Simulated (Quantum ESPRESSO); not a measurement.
# Collinear magnetic orders of EuSi2 with Quantum ESPRESSO, part 2 of 2

Wanted: the moments of EuSi2 and the energy of each order that was tried.

Quantum ESPRESSO 7.5; PBE; plane waves with SSSP 1.3 efficiency PBE potentials, no spin-orbit coupling.

So far, absolute magnetization (μB): step 2 (start 1: ferro +) 6.89.

### Step 4. Start 3: antiferro q=(0,1/2,1/2) +−

The cell is doubled to 6 atoms to hold this order.

pw.py

```python
from ase import Atoms
from ase.calculators.espresso import Espresso, EspressoProfile

atoms = Atoms(['Eu', 'Eu', 'Si', 'Si', 'Si', 'Si'],
    cell=[[4.052, 0.0, 0.0],
         [-4.052, 7.01826987, 0.0],
         [-2.026, 3.50913494, 4.482]],
    scaled_positions=[[0.0, 0.0, 0.0],
         [0.0, 0.5, 0.0],
         [0.33333333, 0.08333333, 0.5],
         [0.33333333, 0.58333333, 0.5],
         [0.66666667, 0.91666667, 0.5],
         [0.66666667, 0.41666667, 0.5]],
    pbc=True,
    magmoms=[7.0, -7.0, 0.0, 0.0, 0.0, 0.0])
input_data = {
    'control': {'calculation': 'scf', 'prefix': 'pwscf', 'outdir': './tmp', 'disk_io': 'nowf'},
    'system': {'ecutwfc': 50.0, 'ecutrho': 400.0, 'nbnd': 35, 'occupations': 'smearing', 'smearing': 'fd', 'degauss': 0.00367493, 'nspin': 2},
    'electrons': {'conv_thr': 1.2e-08, 'electron_maxstep': 150, 'mixing_beta': 0.3},
}
atoms.calc = Espresso(
    profile=EspressoProfile(command='mpirun -n 4 pw.x -nk 4', pseudo_dir='pseudo'),
    pseudopotentials={'Eu': 'Eu.paw.z_17.atompaw.wentzcovitch.v1.2.upf', 'Si': 'Si.pbe-n-rrkjus_psl.1.0.0.UPF'},
    input_data=input_data,
    kpts=(8, 4, 8),
    koffset=(0, 0, 0))
atoms.get_potential_energy()
energy = atoms.calc.results['free_energy']
print(f'free energy: {energy:.6f} eV')
print('site moments (muB):', atoms.get_magnetic_moments().round(3))
```

Started as:

```sh
$ OMP_NUM_THREADS=1 python3 pw.py > pw.log
```

What it wrote:

```text
     [... lines left out ...]
free energy: -18109.010628 eV
site moments (muB): [ 6.66 -6.66  0.    0.    0.    0.  ]
--- espresso.pwo ---
Program PWSCF v.7.5 starts
     [... lines left out ...]
     number of atoms/cell      =            6
     [... lines left out ...]
     number of electrons       =        50.00
     number of Kohn-Sham states=           35
     kinetic-energy cutoff     =      50.0000  Ry
     charge density cutoff     =     400.0000  Ry
     scf convergence threshold =      1.2E-08
     [... lines left out ...]
      8 Sym. Ops., with inversion, found
     [... lines left out ...]
     number of k points=    55  Fermi-Dirac smearing, width (Ry)=  0.0037
     [... lines left out ...]
     iteration # 21     ecut=    50.00 Ry     beta= 0.30
     [... lines left out ...]
     Magnetic moment per site  (integrated on atomic sphere of radius R)
     atom   1 (R=0.330)  charge= 15.0650  magn=  6.6605
     atom   2 (R=0.330)  charge= 15.0650  magn= -6.6605
     atom   3 (R=0.238)  charge=  1.7737  magn=  0.0000
     atom   4 (R=0.238)  charge=  1.7737  magn=  0.0000
     atom   5 (R=0.238)  charge=  1.7737  magn=  0.0000
     atom   6 (R=0.238)  charge=  1.7737  magn=  0.0000
     [... lines left out ...]
     the Fermi energy is    10.8668 ev
!    total energy              =   -1330.98784812 Ry
     estimated scf accuracy    <          8.9E-10 Ry
     smearing contrib. (-TS)   =      -0.00223059 Ry
     [... lines left out ...]
     total magnetization       =     0.00 Bohr mag/cell
     absolute magnetization    =    13.86 Bohr mag/cell
     convergence has been achieved in  21 iterations
```

Wall time 5 min (4 MPI ranks of Intel Xeon Platinum 8488C (Sapphire Rapids), shared host); peak memory 2 GiB.

Spin moment in the atom's sphere by atom:

```
atom  spin moment in the atom's sphere (μB)
 Eu1                                   6.66
 Eu2                                  -6.66
 Si3                                   0.00
 Si4                                   0.00
 Si5                                   0.00
 Si6                                   0.00
```

Numbers from this step:

```yaml
smearing_term_ts: 0.03035 eV
magnetization: 0 μB
absolute_magnetization: 13.86 μB
final_state: antiferromagnetic
```

### Step 5. Run 4 (antiferro q=(0,1/2,0) +−)

This order needs a doubled cell of 6 atoms.

pw.py, as its differences from that of step 4:

```diff
@@ -6,9 +6,9 @@
          [-4.052, 7.01826987, 0.0],
-         [-2.026, 3.50913494, 4.482]],
+         [0.0, 0.0, 4.482]],
     scaled_positions=[[0.0, 0.0, 0.0],
          [0.0, 0.5, 0.0],
-         [0.33333333, 0.08333333, 0.5],
-         [0.33333333, 0.58333333, 0.5],
-         [0.66666667, 0.91666667, 0.5],
-         [0.66666667, 0.41666667, 0.5]],
+         [0.33333333, 0.33333333, 0.5],
+         [0.33333333, 0.83333333, 0.5],
+         [0.66666667, 0.16666667, 0.5],
+         [0.66666667, 0.66666667, 0.5]],
     pbc=True,
```

Started as:

```sh
$ OMP_NUM_THREADS=1 python3 pw.py > pw.log
```

What it wrote:

```text
     [... lines left out ...]
free energy: -18109.008876 eV
site moments (muB): [ 6.657 -6.657  0.011 -0.011 -0.011  0.011]
--- espresso.pwo ---
Program PWSCF v.7.5 starts
     [... lines left out ...]
     number of atoms/cell      =            6
     [... lines left out ...]
     number of electrons       =        50.00
     number of Kohn-Sham states=           35
     kinetic-energy cutoff     =      50.0000  Ry
     charge density cutoff     =     400.0000  Ry
     scf convergence threshold =      1.2E-08
     [... lines left out ...]
      8 Sym. Ops., with inversion, found
     [... lines left out ...]
     number of k points=    65  Fermi-Dirac smearing, width (Ry)=  0.0037
     [... lines left out ...]
     iteration # 19     ecut=    50.00 Ry     beta= 0.30
     [... lines left out ...]
     Magnetic moment per site  (integrated on atomic sphere of radius R)
     atom   1 (R=0.330)  charge= 15.0644  magn=  6.6572
     atom   2 (R=0.330)  charge= 15.0644  magn= -6.6571
     atom   3 (R=0.238)  charge=  1.7739  magn=  0.0106
     atom   4 (R=0.238)  charge=  1.7739  magn= -0.0106
     atom   5 (R=0.238)  charge=  1.7739  magn= -0.0106
     atom   6 (R=0.238)  charge=  1.7739  magn=  0.0106
     [... lines left out ...]
     the Fermi energy is    10.8611 ev
!    total energy              =   -1330.98771933 Ry
     estimated scf accuracy    <          3.2E-09 Ry
     smearing contrib. (-TS)   =      -0.00229765 Ry
     [... lines left out ...]
     total magnetization       =     0.00 Bohr mag/cell
     absolute magnetization    =    13.85 Bohr mag/cell
     convergence has been achieved in  19 iterations
```

It took 4.4 min on 4 MPI ranks; peak memory 2 GiB; 18 min of CPU time.

Numbers from this step:

| Property | Result |
| --- | --- |
| smearing term TS | 0.03126 eV |
| magnetization | 0 μB |
| absolute magnetization | 13.85 μB |
| final state | antiferromagnetic |
| largest moment | 6.657 μB |

### Step 6. Run 5 (no spin polarisation)

pw.py

```python
from ase import Atoms
from ase.calculators.espresso import Espresso, EspressoProfile

atoms = Atoms(['Eu', 'Si', 'Si'],
    cell=[[4.052, 0.0, 0.0],
         [-2.026, 3.50913494, 0.0],
         [0.0, 0.0, 4.482]],
    scaled_positions=[[0.0, 0.0, 0.0],
         [0.33333333, 0.66666667, 0.5],
         [0.66666667, 0.33333333, 0.5]],
    pbc=True)
input_data = {
    'control': {'calculation': 'scf', 'prefix': 'pwscf', 'outdir': './tmp', 'disk_io': 'nowf'},
    'system': {'ecutwfc': 50.0, 'ecutrho': 400.0, 'nbnd': 20, 'occupations': 'smearing', 'smearing': 'fd', 'degauss': 0.00367493},
    'electrons': {'conv_thr': 6e-09, 'electron_maxstep': 150, 'mixing_beta': 0.3},
}
atoms.calc = Espresso(
    profile=EspressoProfile(command='mpirun -n 4 pw.x -nk 4', pseudo_dir='pseudo'),
    pseudopotentials={'Eu': 'Eu.paw.z_17.atompaw.wentzcovitch.v1.2.upf', 'Si': 'Si.pbe-n-rrkjus_psl.1.0.0.UPF'},
    input_data=input_data,
    kpts=(8, 8, 8),
    koffset=(0, 0, 0))
atoms.get_potential_energy()
energy = atoms.calc.results['free_energy']
print(f'free energy: {energy:.6f} eV')
```

Started as:

```sh
$ OMP_NUM_THREADS=1 python3 pw.py > pw.log
```

What it wrote:

```text
     [... lines left out ...]
free energy: -9047.872817 eV
--- espresso.pwo ---
Program PWSCF v.7.5 starts
     [... lines left out ...]
     number of atoms/cell      =            3
     [... lines left out ...]
     number of electrons       =        25.00
     number of Kohn-Sham states=           20
     kinetic-energy cutoff     =      50.0000  Ry
     charge density cutoff     =     400.0000  Ry
     scf convergence threshold =      6.0E-09
     [... lines left out ...]
     24 Sym. Ops., with inversion, found
     [... lines left out ...]
     number of k points=    50  Fermi-Dirac smearing, width (Ry)=  0.0037
     [... lines left out ...]
     iteration # 25     ecut=    50.00 Ry     beta= 0.30
     [... lines left out ...]
     the Fermi energy is    10.7371 ev
!    total energy              =    -665.00644446 Ry
     estimated scf accuracy    <          2.0E-09 Ry
     smearing contrib. (-TS)   =      -0.01556852 Ry
     [... lines left out ...]
     convergence has been achieved in  25 iterations
```

Wall time 38 s (4 MPI ranks); peak memory 0.95 GiB; 2.5 min of CPU time.

Read from the output:

| Quantity | Value |
| --- | --- |
| smearing term TS | 0.2118 eV |
| final state | non-magnetic (no spin polarisation) |

### Step 7. What a mistake does

One input was spoiled on purpose, to see how the program answers.

pw.in

```
&CONTROL
  calculation = 'scf'
  prefix = 'pwscf'
  outdir = './tmp'
  pseudo_dir = './pseudo'
  disk_io = 'nowf'
/
&SYSTEM
  ibrav = 0
  nat = 3
  ntyp = 2
  ecutwfc = 50
  ecutrho = 100
  nbnd = 23
  occupations = 'smearing'
  smearing = 'fd'
  degauss = 0.00367493
  nspin = 2
  starting_magnetization(1) = 0.4118
  starting_magnetization(2) = 0
/
&ELECTRONS
  conv_thr = 6d-09
  electron_maxstep = 50
  mixing_beta = 0.3
/
ATOMIC_SPECIES
Eu    151.9640 Eu.paw.z_17.atompaw.wentzcovitch.v1.2.upf
Si     28.0850 Si.pbe-n-rrkjus_psl.1.0.0.UPF
CELL_PARAMETERS angstrom
   4.0520000000    0.0000000000    0.0000000000
  -2.0260000000    3.5091349361    0.0000000000
   0.0000000000    0.0000000000    4.4820000000
ATOMIC_POSITIONS crystal
Eu      0.0000000000    0.0000000000    0.0000000000
Si      0.3333333333    0.6666666667    0.5000000000
Si      0.6666666667    0.3333333333    0.5000000000
K_POINTS automatic
8 8 8 0 0 0
```

Started as:

```sh
$ OMP_NUM_THREADS=1 mpirun -n 4 pw.x -nk 4 -in pw.in > pw.out
```

What it wrote:

```text
[banner, memory and clock lines left out]
Program PWSCF v.7.5 starts

     file Eu.paw.z_17.atompaw.wentzcovitch.v1.2.upf: wavefunction(s)  6S 0P 5D 0D 4F 0F renormalized
     Message from routine set_cutoff:
     ecutrho < 4*ecutwfc, are you sure?
     Message from routine setup:
     using ibrav=0 with symmetry is DISCOURAGED, use correct ibrav instead

     bravais-lattice index     =            0
     lattice parameter (alat)  =       7.6572  a.u.
     unit-cell volume          =     430.0688 (a.u.)^3
     number of atoms/cell      =            3
     number of atomic types    =            2
     number of electrons       =        25.00
     number of Kohn-Sham states=           23
     kinetic-energy cutoff     =      50.0000  Ry
     charge density cutoff     =     100.0000  Ry
     scf convergence threshold =      6.0E-09
     mixing beta               =       0.3000
     number of iterations used =            8  plain     mixing
     Exchange-correlation= PBE
                           (   1   4   3   4   0   0   0)

     [... lines left out ...]
     PseudoPot. # 1 for Eu read from file:
     Eu.paw.z_17.atompaw.wentzcovitch.v1.2.upf
     Pseudo is Projector augmented-wave + core cor, Zval = 17.0

     PseudoPot. # 2 for Si read from file:
     Si.pbe-n-rrkjus_psl.1.0.0.UPF
     Pseudo is Ultrasoft + core correction, Zval =  4.0

     atomic species   valence    mass     pseudopotential
     Eu               17.00   151.96400     Eu( 1.00)
     Si                4.00    28.08500     Si( 1.00)

     Starting magnetic structure
     atomic species   magnetization
     Eu              0.412
     Si              0.000

     24 Sym. Ops., with inversion, found

   Cartesian axes

     site n.     atom                  positions (alat units)
         1        Eu     tau(   1) = (   0.0000000   0.0000000   0.0000000  )
         2        Si     tau(   2) = (  -0.0000000   0.5773503   0.5530602  )
         3        Si     tau(   3) = (   0.5000000   0.2886751   0.5530602  )

     number of k points=    50  Fermi-Dirac smearing, width (Ry)=  0.0037

     Dense  grid:     7227 G-vectors     FFT dimensions: (  25,  25,  27)

     Check: negative core charge=   -0.000012
     Generating pointlists ...
     new r_m :   0.3298 (alat units)  2.5253 (a.u.) for type    1
     new r_m :   0.2382 (alat units)  1.8236 (a.u.) for type    2

     Initial potential from superposition of free atoms

     starting charge      24.9942, renormalised to      25.0000
     Starting wfcs are   40 randomized atomic wfcs
     Checking if some PAW data can be deallocated...

     Self-consistent Calculation

     iteration #  1     ecut=    50.00 Ry     beta= 0.30
     Davidson diagonalization with overlap
     ethr =  1.00E-02,  avg # of iterations =  4.0

     total energy              =    -664.99514698 Ry
     estimated scf accuracy    <       0.86506186 Ry

     total magnetization       =     6.93 Bohr mag/cell
     absolute magnetization    =     7.09 Bohr mag/cell

     [... further iterations left out ...]

     iteration # 14     ecut=    50.00 Ry     beta= 0.30
     Davidson diagonalization with overlap
     ethr =  1.42E-10,  avg # of iterations =  1.9

     Magnetic moment per site  (integrated on atomic sphere of radius R)
     atom   1 (R=0.330)  charge= 15.0656  magn=  6.6452
     atom   2 (R=0.238)  charge=  1.7746  magn= -0.0172
     atom   3 (R=0.238)  charge=  1.7746  magn= -0.0172

     End of self-consistent calculation

     Number of k-points >= 100: set verbosity='high' to print the bands.

     the Fermi energy is    10.8338 ev

!    total energy              =    -665.49252065 Ry
     estimated scf accuracy    <          2.7E-10 Ry
     smearing contrib. (-TS)   =      -0.00126420 Ry
     internal energy E=F+TS    =    -665.49125645 Ry

     The total energy is F=E-TS. E is the sum of the following terms:
     one-electron contribution =     -87.00605534 Ry
     hartree contribution      =      60.77653753 Ry
     xc contribution           =     -33.62868451 Ry
     ewald contribution        =    -148.67490840 Ry
     one-center paw contrib.   =    -456.95814572 Ry

     total magnetization       =     6.80 Bohr mag/cell
     absolute magnetization    =     6.89 Bohr mag/cell

     convergence has been achieved in  14 iterations
```

The job ended after 25 s (4 MPI ranks; peak memory 0.48 GiB; 1.7 min of CPU time).

The run converged, but its input is faulty, so its numbers are not to be trusted.

The fault in the input: a density cutoff far too low.

Side by side:

```
           quantity  this run  same start on sound input  difference
largest moment (μB)    6.6452                     6.6452      1.0e-5
```

### Step 8. Energies of the orders

An order is kept where moments of 0.15 μB or more survive with the typed signs; meshes match where a doubled cell samples the same k points as the first cell.

Orders:

```
                     start        final state  typed order kept  energy over the lowest (meV a seeded atom)  largest site moment (μB)  net moment (μB a cell of the first run)  mesh matched  CPU time (s)
                   ferro +      ferromagnetic               yes                                       19.73                     6.645                                    6.798           yes         174.1
  antiferro q=(0,0,1/2) +-  antiferromagnetic               yes                                       5.569                     6.668                                        0           yes         661.1
antiferro q=(0,1/2,1/2) +-  antiferromagnetic               yes                                           0                     6.661                                        0           yes          1204
  antiferro q=(0,1/2,0) +-  antiferromagnetic               yes                                      0.8761                     6.657                                        0           yes          1053
      no spin polarisation       non-magnetic                 -                                        6632                         0                                        0           yes         150.5
```

### Step 9. Outcome

| Quantity | Value |
| --- | --- |
| lowest state found | antiferromagnetic (from antiferro q=(0,1/2,1/2) +-) |
| largest site moment | 6.66 μB |
| next state with moments | antiferromagnetic, 0.876 meV a seeded atom higher |
| state without moments | 6632 meV a seeded atom higher |

In words: The two lowest states lie so close that the mesh, the smearing, the functional or spin–orbit coupling could swap them. Forming the moments gains more than four times the spread of the orders, as local moments do. Only these 5 starts were compared; other wavevectors, canted and longer-period orders were not. The 4f shell is half filled, so the spin-only picture is fair. Without a U the 4f states are treated as itinerant, which they seldom are.

[Logs and program files are shortened in this print: banners, set-up blocks, solver, clock and traceback lines can be left out without a mark of their own.]

[Logs are printed without paths, hosts, clocks, repeated set-up lines and the standing remarks that a program may print on its own settings, such as how far it seeks lower states.]

[Hosts, paths, dates, database ids (printed as entryN), source tags and the programs' standing remarks are cut or masked in the printed files.]

[Where a cell is said to come from a database of computed structures, the database is the Materials Project.]
